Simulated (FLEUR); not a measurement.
# EuS: parallel and opposed starts, part 3 of 3

Aim: find out whether EuS carries moments, and which collinear order costs least.

FLEUR MaX-R8.1; LDA (VWN) with U = 6.7 eV, J = 0.7 eV on Eu f; all-electron FLAPW, Dirac cores, scalar-relativistic bands.

So far, largest spin moment in the muffin-tin sphere (μB): step 2 (run 1 (ferro +)) 6.94; step 3 (run 2 (antiferro q=(0,1/2,1/2) +-)) 6.93; step 4 (start 3: antiferro q=(0,0,1/2) +-) 6.94.

The database entry behind the starting cell differs from later determinations by our own check (0.1 to 0.3 % short, probably kX units), so it need not match the best structure at ambient conditions.

### Step 5. Another try

A slip in the input shows what the program catches and what it lets pass.

The input, inp.xml:

```
<?xml version="1.0" encoding="UTF-8" standalone="no"?>
<fleurInput fleurInputVersion="0.39">
   <comment>
      EuS
   </comment>
   <calculationSetup>
      <cutoffs Kmax="3.6" Gmax="10.8" GmaxXC="10.8" numbands="0"/>
      <scfLoop itmax="60" minDistance="0.0001" maxIterBroyd="15" imix="straight" alpha="0.6" precondParam="0.0" spinf="2.0" sdNocoIR="T"/>
      <coreElectrons ctail="T" frcor="F" kcrel="0" coretail_lmax="0"/>
      <xcFunctional name="vwn" relativisticCorrections="F"/>
      <magnetism jspins="2"/>
      <soc l_soc="F" theta="0.0" phi="0.0" spav="F"/>
      <expertModes spex="0" secvar="F"/>
      <geometryOptimization l_f="F" forcealpha="1.0" forcemix="BFGS" epsdisp="0.00001" epsforce="0.00001"/>
      <ldaU l_linMix="F" mixParam="0.05" spinf="1.0"/>
   </calculationSetup>
   <cell>
      <bzIntegration valenceElectrons="23.0" mode="hist" fermiSmearingEnergy="0.00110248">
         <kPointListSelection listName="default-1"/>
         <xi:include xmlns:xi="http://www.w3.org/2001/XInclude" href="kpts.xml"> </xi:include>
      </bzIntegration>
      <xi:include xmlns:xi="http://www.w3.org/2001/XInclude" href="sym.xml"> </xi:include>
      <bulkLattice scale="1.0">
         <bravaisMatrix>
            <row-1>    0.0000000000000000     5.6285492621210995     5.6285492621210995</row-1>
            <row-2>    5.6285492621210995     0.0000000000000000     5.6285492621210995</row-2>
            <row-3>    5.6285492621210995     5.6285492621210995     0.0000000000000000</row-3>
         </bravaisMatrix>
      </bulkLattice>
   </cell>
   <atomSpecies>
      <species name="Europium (7.000" element="Eu" atomicNumber="63">
         <mtSphere radius="2.8" gridPoints="925" logIncrement="0.014"/>
         <atomicCutoffs lmax="10" lnonsphr="8"/>
         <electronConfig flipSpins="F">
            <coreConfig>(1s1/2) (2s1/2) (2p1/2) (2p3/2) (3s1/2) (3p1/2) (3p3/2) (4s1/2) (3d3/2) (3d5/2) (4p1/2) (4p3/2) (4d3/2) (4d5/2)</coreConfig>
            <valenceConfig>(5s1/2) (5p1/2) (5p3/2) (6s1/2) (4f5/2) (4f7/2)</valenceConfig>
            <stateOccupation state="(4f5/2)" spinUp="3.0" spinDown="0.0"/>
            <stateOccupation state="(4f7/2)" spinUp="4.0" spinDown="0.0"/>
         </electronConfig>
         <energyParameters s="6" p="6" d="5" f="4"/>
         <ldaU l="3" U="6.7" J="0.7" l_amf="F"/>
         <lo type="SCLO" l="0" n="5" eDeriv="0"/>
         <lo type="SCLO" l="1" n="5" eDeriv="0"/>
      </species>
      <species name="Sulfur (S)" element="S" atomicNumber="16">
         <mtSphere radius="2.17" gridPoints="717" logIncrement="0.016"/>
         <atomicCutoffs lmax="8" lnonsphr="6"/>
         <electronConfig flipSpins="F">
            <coreConfig>(1s1/2) (2s1/2) (2p1/2) (2p3/2)</coreConfig>
            <valenceConfig>(3s1/2) (3p1/2) (3p3/2)</valenceConfig>
            <stateOccupation state="(3p1/2)" spinUp="0.666667" spinDown="0.666667"/>
            <stateOccupation state="(3p3/2)" spinUp="1.333333" spinDown="1.333333"/>
         </electronConfig>
         <energyParameters s="3" p="3" d="3" f="4"/>
      </species>
   </atomSpecies>
   <atomGroups>
      <atomGroup species="Europium (7.000">
         <relPos label="                   1">.0000000000 .0000000000 .0000000000</relPos>
         <force calculate="T" relaxXYZ="TTT"/>
      </atomGroup>
      <atomGroup species="Sulfur (S)">
         <relPos label="                   2">1.000/2.000 1.000/2.000 1.000/2.000</relPos>
         <force calculate="T" relaxXYZ="TTT"/>
      </atomGroup>
   </atomGroups>
   <output dos="F" band="F" slice="F">
      <bandDOS minEnergy="-.5*Htr" maxEnergy="0.5*Htr" sigma="0.015" storeEVData="T"/>
      <plotting iplot="0" polar="F">
         <plot TwoD="T" vec1="  1.0  0.0  0.0" vec2="  0.0  1.0  0.0" vec3="  0.0  0.0  1.0" zero="  0.0  0.0  0.0" file="plot"/>
      </plotting>
      <moessbauerParams electricFieldGradient="F" isomerShift="F" coreHyperfine="F" valenceHyperfine="F"/>
   </output>
</fleurInput>
```

The input, crystal.txt:

```
EuS
&input film=F cartesian=F /
0.00000000000  2.97850000000  2.97850000000
2.97850000000  0.00000000000  2.97850000000
2.97850000000  2.97850000000  0.00000000000
1.8897261246
1.0 1.0 1.0

2
63 0.00000000000  0.00000000000  0.00000000000 : 7.000
16 0.50000000000  0.50000000000  0.50000000000

&kpt div1=6 div2=6 div3=6 gamma=T /
```

The run is started by

```sh
$ OMP_NUM_THREADS=1 inpgen -f crystal.txt > inpgen.log  # inp.xml is then edited as shown
$ OMP_NUM_THREADS=1 mpirun -n 4 fleur_MPI > fleur.log
```

Log:

```text
[banner, memory and clock lines left out]
Welcome to FLEUR        (www.flapw.de)
      MaX-Release 8.1          (www.max-centre.eu)

 ========== k-point set info ==========
 Selected k-point list: default-1
 k-point list type: mesh
 6 x 6 x 6
 Number of k points: 16

 [... set-up left out ...]
 Reset of history
 Iteration:     1   Distance:       6.63614356 me/bohr^3
 Iteration:     2   Distance:      10.64132744 me/bohr^3
 Invalid elements in DFT+U matrix after mixing:
 Reset of history
 Iteration:     3   Distance:      41.64966444 me/bohr^3
 Invalid elements in DFT+U matrix after mixing:
 Reset of history
 Iteration:     4   Distance:     270.28550785 me/bohr^3
************FLEUR-Warning*****************
Error message: You lost too much charge
Error from PE:0/4
*****************************************
Warnings not ignored. To make the warning nonfatal create a file 'JUDFT_WARN_ONLY' in the working directory or start FLEUR with the -warn_only command line option.
Memory (rank 0): 0.055 GB (peak 0.061 GB)

--- out.xml (last complete iteration) ---
<iteration numberForCurrentRun="    4" overallNumber="    4">
         [... left out ...]
         <bandgap value="0.0412849287" units="eV"/>
         <sumValenceSingleParticleEnergies value="-16.4337727280" units="Htr"/>
         <FermiEnergy value="-0.0508252103" units="Htr"/>
         [... left out ...]
         <magneticMomentsInMTSpheres units="muBohr">
            <globalMagMoment atomType="1" vec="0.00000   0.00000   0.04204"/>
            <globalMagMoment atomType="2" vec="0.00000   0.00000   0.12604"/>
         </magneticMomentsInMTSpheres>
         [... left out ...]
         <totalEnergy value="   -11248.9320964690" units="Htr">
            <sumOfEigenvalues value="    -6966.0655687178">
               <coreElectrons value="-6949.6317959898"/>
               <valenceElectrons value="-16.4337727280"/>
            </sumOfEigenvalues>
         [... left out ...]
            <freeEnergy value="-11248.9324579605"/>
            <extrapolationTo0K value="-11248.9322772148"/>
         </totalEnergy>
         [... left out ...]
         <ldaUDensityMatrixConvergence>
            <distance spin="1" distance="0.875742"/>
            <distance spin="2" distance="7.008912"/>
         </ldaUDensityMatrixConvergence>
         <densityConvergence units="me/bohr^3">
            <chargeDensity spin="1" distance="73.9462084671"/>
            <chargeDensity spin="2" distance="199.4359449322"/>
            <overallChargeDensity distance="270.2855078458"/>
            <spinDensity distance="132.0273456669"/>
         </densityConvergence>
      </iteration>
```

It took 5.4 s on 4 MPI ranks of Intel Xeon 6975P-C (Granite Rapids), shared host; peak memory 0.21 GiB.

The run ended with an error.

The program's message: “You lost too much charge”

The fault in the input: linear mixing far too strong.

Taking so much of each new density makes the cycles overshoot; a small alpha with Anderson mixing is the cure.

### Step 6. Energies of the orders

Free energies are divided by the number of seeded atoms, so that cells of unlike size compare. Wavevectors q in the names are fractions of the primitive cell's reciprocal vectors.

Orders:

```
                     start                                  final state  typed order kept  energy over the lowest (meV a seeded atom)  largest sphere moment (μB)  net moment (μB a primitive cell)  mesh matched  CPU time (s)
                   ferro +  ferromagnetic, with opposed induced moments               yes                                           0                       6.937                                 7           yes         25.58
antiferro q=(0,1/2,1/2) +-                            antiferromagnetic               yes                                       5.826                       6.932                                 0           yes         150.8
  antiferro q=(0,0,1/2) +-                            antiferromagnetic               yes                                       2.183                       6.942                                 0           yes         131.2
```

### Step 7. Spin–orbit coupling, moments along [001]

Spin–orbit coupling ties the spins to the lattice and lets orbital moments form.

A new self-consistent run of the start ferro +, with the moments along z. Here n_mmp_mat seeds f states of whole m by Hund's three rules. The k list default-1 (kpts.xml, not shown) is a Γ-centred 6×6×6 mesh.

The input, inp.xml:

```
<?xml version="1.0" encoding="UTF-8" standalone="no"?>
<fleurInput fleurInputVersion="0.39">
   <comment>
      EuS
   </comment>
   <calculationSetup>
      <cutoffs Kmax="3.6" Gmax="10.8" GmaxXC="10.8" numbands="63"/>
      <scfLoop itmax="130" minDistance="0.0001" maxIterBroyd="15" imix="Anderson" alpha="0.05" precondParam="0.0" spinf="2.0" sdNocoIR="T"/>
      <coreElectrons ctail="T" frcor="F" kcrel="0" coretail_lmax="0"/>
      <xcFunctional name="vwn" relativisticCorrections="F"/>
      <magnetism jspins="2"/>
      <soc l_soc="T" theta="0.0" phi="0.0" spav="F"/>
      <expertModes spex="0" secvar="F"/>
      <geometryOptimization l_f="F" forcealpha="1.0" forcemix="BFGS" epsdisp="0.00001" epsforce="0.00001"/>
      <ldaU l_linMix="F" mixParam="0.05" spinf="1.0"/>
   </calculationSetup>
   <cell>
      <bzIntegration valenceElectrons="23.0" mode="hist" fermiSmearingEnergy="0.00110248">
         <kPointListSelection listName="default-1"/>
         <xi:include xmlns:xi="http://www.w3.org/2001/XInclude" href="kpts.xml"> </xi:include>
      </bzIntegration>
      <xi:include xmlns:xi="http://www.w3.org/2001/XInclude" href="sym.xml"> </xi:include>
      <bulkLattice scale="1.0">
         <bravaisMatrix>
            <row-1>    0.0000000000000000     5.6285492621210995     5.6285492621210995</row-1>
            <row-2>    5.6285492621210995     0.0000000000000000     5.6285492621210995</row-2>
            <row-3>    5.6285492621210995     5.6285492621210995     0.0000000000000000</row-3>
         </bravaisMatrix>
      </bulkLattice>
   </cell>
   <atomSpecies>
      <species name="Europium (7.000" element="Eu" atomicNumber="63">
         <mtSphere radius="2.8" gridPoints="925" logIncrement="0.014"/>
         <atomicCutoffs lmax="10" lnonsphr="8"/>
         <electronConfig flipSpins="F">
            <coreConfig>(1s1/2) (2s1/2) (2p1/2) (2p3/2) (3s1/2) (3p1/2) (3p3/2) (4s1/2) (3d3/2) (3d5/2) (4p1/2) (4p3/2) (4d3/2) (4d5/2)</coreConfig>
            <valenceConfig>(5s1/2) (5p1/2) (5p3/2) (6s1/2) (4f5/2) (4f7/2)</valenceConfig>
            <stateOccupation state="(4f5/2)" spinUp="3.0" spinDown="0.0"/>
            <stateOccupation state="(4f7/2)" spinUp="4.0" spinDown="0.0"/>
         </electronConfig>
         <energyParameters s="6" p="6" d="5" f="4"/>
         <ldaU l="3" U="6.7" J="0.7" l_amf="F"/>
         <lo type="SCLO" l="0" n="5" eDeriv="0"/>
         <lo type="SCLO" l="1" n="5" eDeriv="0"/>
      </species>
      <species name="Sulfur (S)" element="S" atomicNumber="16">
         <mtSphere radius="2.17" gridPoints="717" logIncrement="0.016"/>
         <atomicCutoffs lmax="8" lnonsphr="6"/>
         <electronConfig flipSpins="F">
            <coreConfig>(1s1/2) (2s1/2) (2p1/2) (2p3/2)</coreConfig>
            <valenceConfig>(3s1/2) (3p1/2) (3p3/2)</valenceConfig>
            <stateOccupation state="(3p1/2)" spinUp="0.666667" spinDown="0.666667"/>
            <stateOccupation state="(3p3/2)" spinUp="1.333333" spinDown="1.333333"/>
         </electronConfig>
         <energyParameters s="3" p="3" d="3" f="4"/>
      </species>
   </atomSpecies>
   <atomGroups>
      <atomGroup species="Europium (7.000">
         <relPos label="                   1">.0000000000 .0000000000 .0000000000</relPos>
         <force calculate="T" relaxXYZ="TTT"/>
      </atomGroup>
      <atomGroup species="Sulfur (S)">
         <relPos label="                   2">1.000/2.000 1.000/2.000 1.000/2.000</relPos>
         <force calculate="T" relaxXYZ="TTT"/>
      </atomGroup>
   </atomGroups>
   <output dos="F" band="F" slice="F">
      <bandDOS minEnergy="-.5*Htr" maxEnergy="0.5*Htr" sigma="0.015" storeEVData="T"/>
      <plotting iplot="0" polar="F">
         <plot TwoD="T" vec1="  1.0  0.0  0.0" vec2="  0.0  1.0  0.0" vec3="  0.0  0.0  1.0" zero="  0.0  0.0  0.0" file="plot"/>
      </plotting>
      <moessbauerParams electricFieldGradient="F" isomerShift="F" coreHyperfine="F" valenceHyperfine="F"/>
   </output>
</fleurInput>
```

The input, crystal.txt:

```
EuS
&input film=F cartesian=F /
0.00000000000  2.97850000000  2.97850000000
2.97850000000  0.00000000000  2.97850000000
2.97850000000  2.97850000000  0.00000000000
1.8897261246
1.0 1.0 1.0

2
63 0.00000000000  0.00000000000  0.00000000000 : 7.000
16 0.50000000000  0.50000000000  0.50000000000

&soc 0.0000000 0.0000000 /
&kpt div1=6 div2=6 div3=6 gamma=T /
```

Log:

```text
[banner, memory and clock lines left out]
Welcome to FLEUR        (www.flapw.de)
      MaX-Release 8.1          (www.max-centre.eu)

 ========== k-point set info ==========
 Selected k-point list: default-1
 k-point list type: mesh
 6 x 6 x 6
 Number of k points: 36

 [... set-up left out ...]
 Iteration:     1   Distance:       6.65325191 me/bohr^3
 Iteration:     2   Distance:       5.87709827 me/bohr^3
 Iteration:     3   Distance:       2.87691364 me/bohr^3
 Iteration:     4   Distance:       2.15082718 me/bohr^3
 Iteration:     5   Distance:       1.41237812 me/bohr^3
 Iteration:     6   Distance:       0.32852715 me/bohr^3
 Iteration:     7   Distance:       0.28502519 me/bohr^3
 Iteration:     8   Distance:       0.03093191 me/bohr^3
 Iteration:     9   Distance:       0.03008841 me/bohr^3
 Iteration:    10   Distance:       0.00839535 me/bohr^3
 Iteration:    11   Distance:       0.00284433 me/bohr^3
 Iteration:    12   Distance:       0.00152103 me/bohr^3
 Iteration:    13   Distance:       0.00025021 me/bohr^3
 Iteration:    14   Distance:       0.00024591 me/bohr^3
 Iteration:    15   Distance:       0.00001626 me/bohr^3

 ********************************************************************
 Run finished successfully
 Stop message:
   all done
 ********************************************************************

--- out.xml (last complete iteration) ---
<iteration numberForCurrentRun="   15" overallNumber="   15">
         [... left out ...]
         <bandgap value="0.4616142054" units="eV"/>
         <sumValenceSingleParticleEnergies value="-3.1416450904" units="Htr"/>
         <FermiEnergy value="0.2296562389" units="Htr"/>
         [... left out ...]
         <magneticMomentsInMTSpheres units="muBohr">
            <globalMagMoment atomType="1" vec="0.00000   0.00000   6.93033"/>
            <globalMagMoment atomType="2" vec="0.00000   0.00000  -0.05804"/>
         </magneticMomentsInMTSpheres>
         <orbitalMomentsInMTSpheres units="muBohr">
            <globalMagMoment atomType="1" vec="0.00000   0.00000  -0.01256"/>
            <globalMagMoment atomType="2" vec="0.00000   0.00000  -0.00028"/>
         </orbitalMomentsInMTSpheres>
         [... left out ...]
         <totalEnergy value="   -11243.2891532142" units="Htr">
            <sumOfEigenvalues value="    -6892.0877205905">
               <coreElectrons value="-6888.9460755001"/>
               <valenceElectrons value="-3.1416450904"/>
            </sumOfEigenvalues>
         [... left out ...]
            <freeEnergy value="-11243.2891532839"/>
            <extrapolationTo0K value="-11243.2891532491"/>
         </totalEnergy>
         [... left out ...]
         <ldaUDensityMatrixConvergence>
            <distance spin="1" distance="0.000000"/>
            <distance spin="2" distance="0.000000"/>
         </ldaUDensityMatrixConvergence>
         <densityConvergence units="me/bohr^3">
            <chargeDensity spin="1" distance="0.0000119432"/>
            <chargeDensity spin="2" distance="0.0000068942"/>
            <overallChargeDensity distance="0.0000162591"/>
            <spinDensity distance="0.0000107696"/>
         </densityConvergence>
      </iteration>
```

It took 19 s on 4 MPI ranks; peak memory 0.33 GiB.

This step gave:

| Quantity | Value |
| --- | --- |
| free energy | -305945.4838 eV |
| program's band gap on this mesh (in a metal only a level spacing) | 0.4616 eV |
| magnetization | 6.993 μB |
| final state | ferromagnetic, with opposed induced moments |
| largest moment | 6.930 μB |
| orbital moment along the spin | -0.01256 μB |

Orbital moment in the sphere, along the spin axis by atom:

```csv
atom,"orbital moment in the sphere, along the spin axis (μB)"
Eu1,-0.0126
S2,-0.0003
```

### Step 8. What came out

```yaml
lowest_state_found: ferromagnetic (typed ferro +)
largest_site_spin_moment: 6.94 μB
next_finished_state: antiferromagnetic, 2.18 meV a seeded atom higher
orbital_moment_on_the_atom_of_largest_spin_along_its_spin_spin_orbit_run: -0.0126 μB
spin_plus_orbital_moment: Eu 6.92 μB
```

In words: The lowest state found is ferromagnetic, reached from the start ferro +, with moments up to 6.94 μB. The two lowest states lie so close that the mesh, the functional or spin–orbit coupling could swap them. The shell is near half filling, where Hund's rules give no orbital moment. This is the lowest of 3 finished starts, no proof of the ground state. The f shell is half filled, so the spin-only picture is fair.

[Logs and program files are shortened in this print: banners, set-up blocks, solver, clock and traceback lines can be left out without a mark of their own.]

[Logs are printed without paths, hosts, clocks, repeated set-up lines and the standing remarks that a program may print on its own settings, such as how far it seeks lower states.]

[Hosts, paths, dates, database ids (printed as entryN), source tags and the programs' standing remarks are cut or masked in the printed files.]

[Where a cell is said to come from a database of computed structures, the database is the Materials Project.]
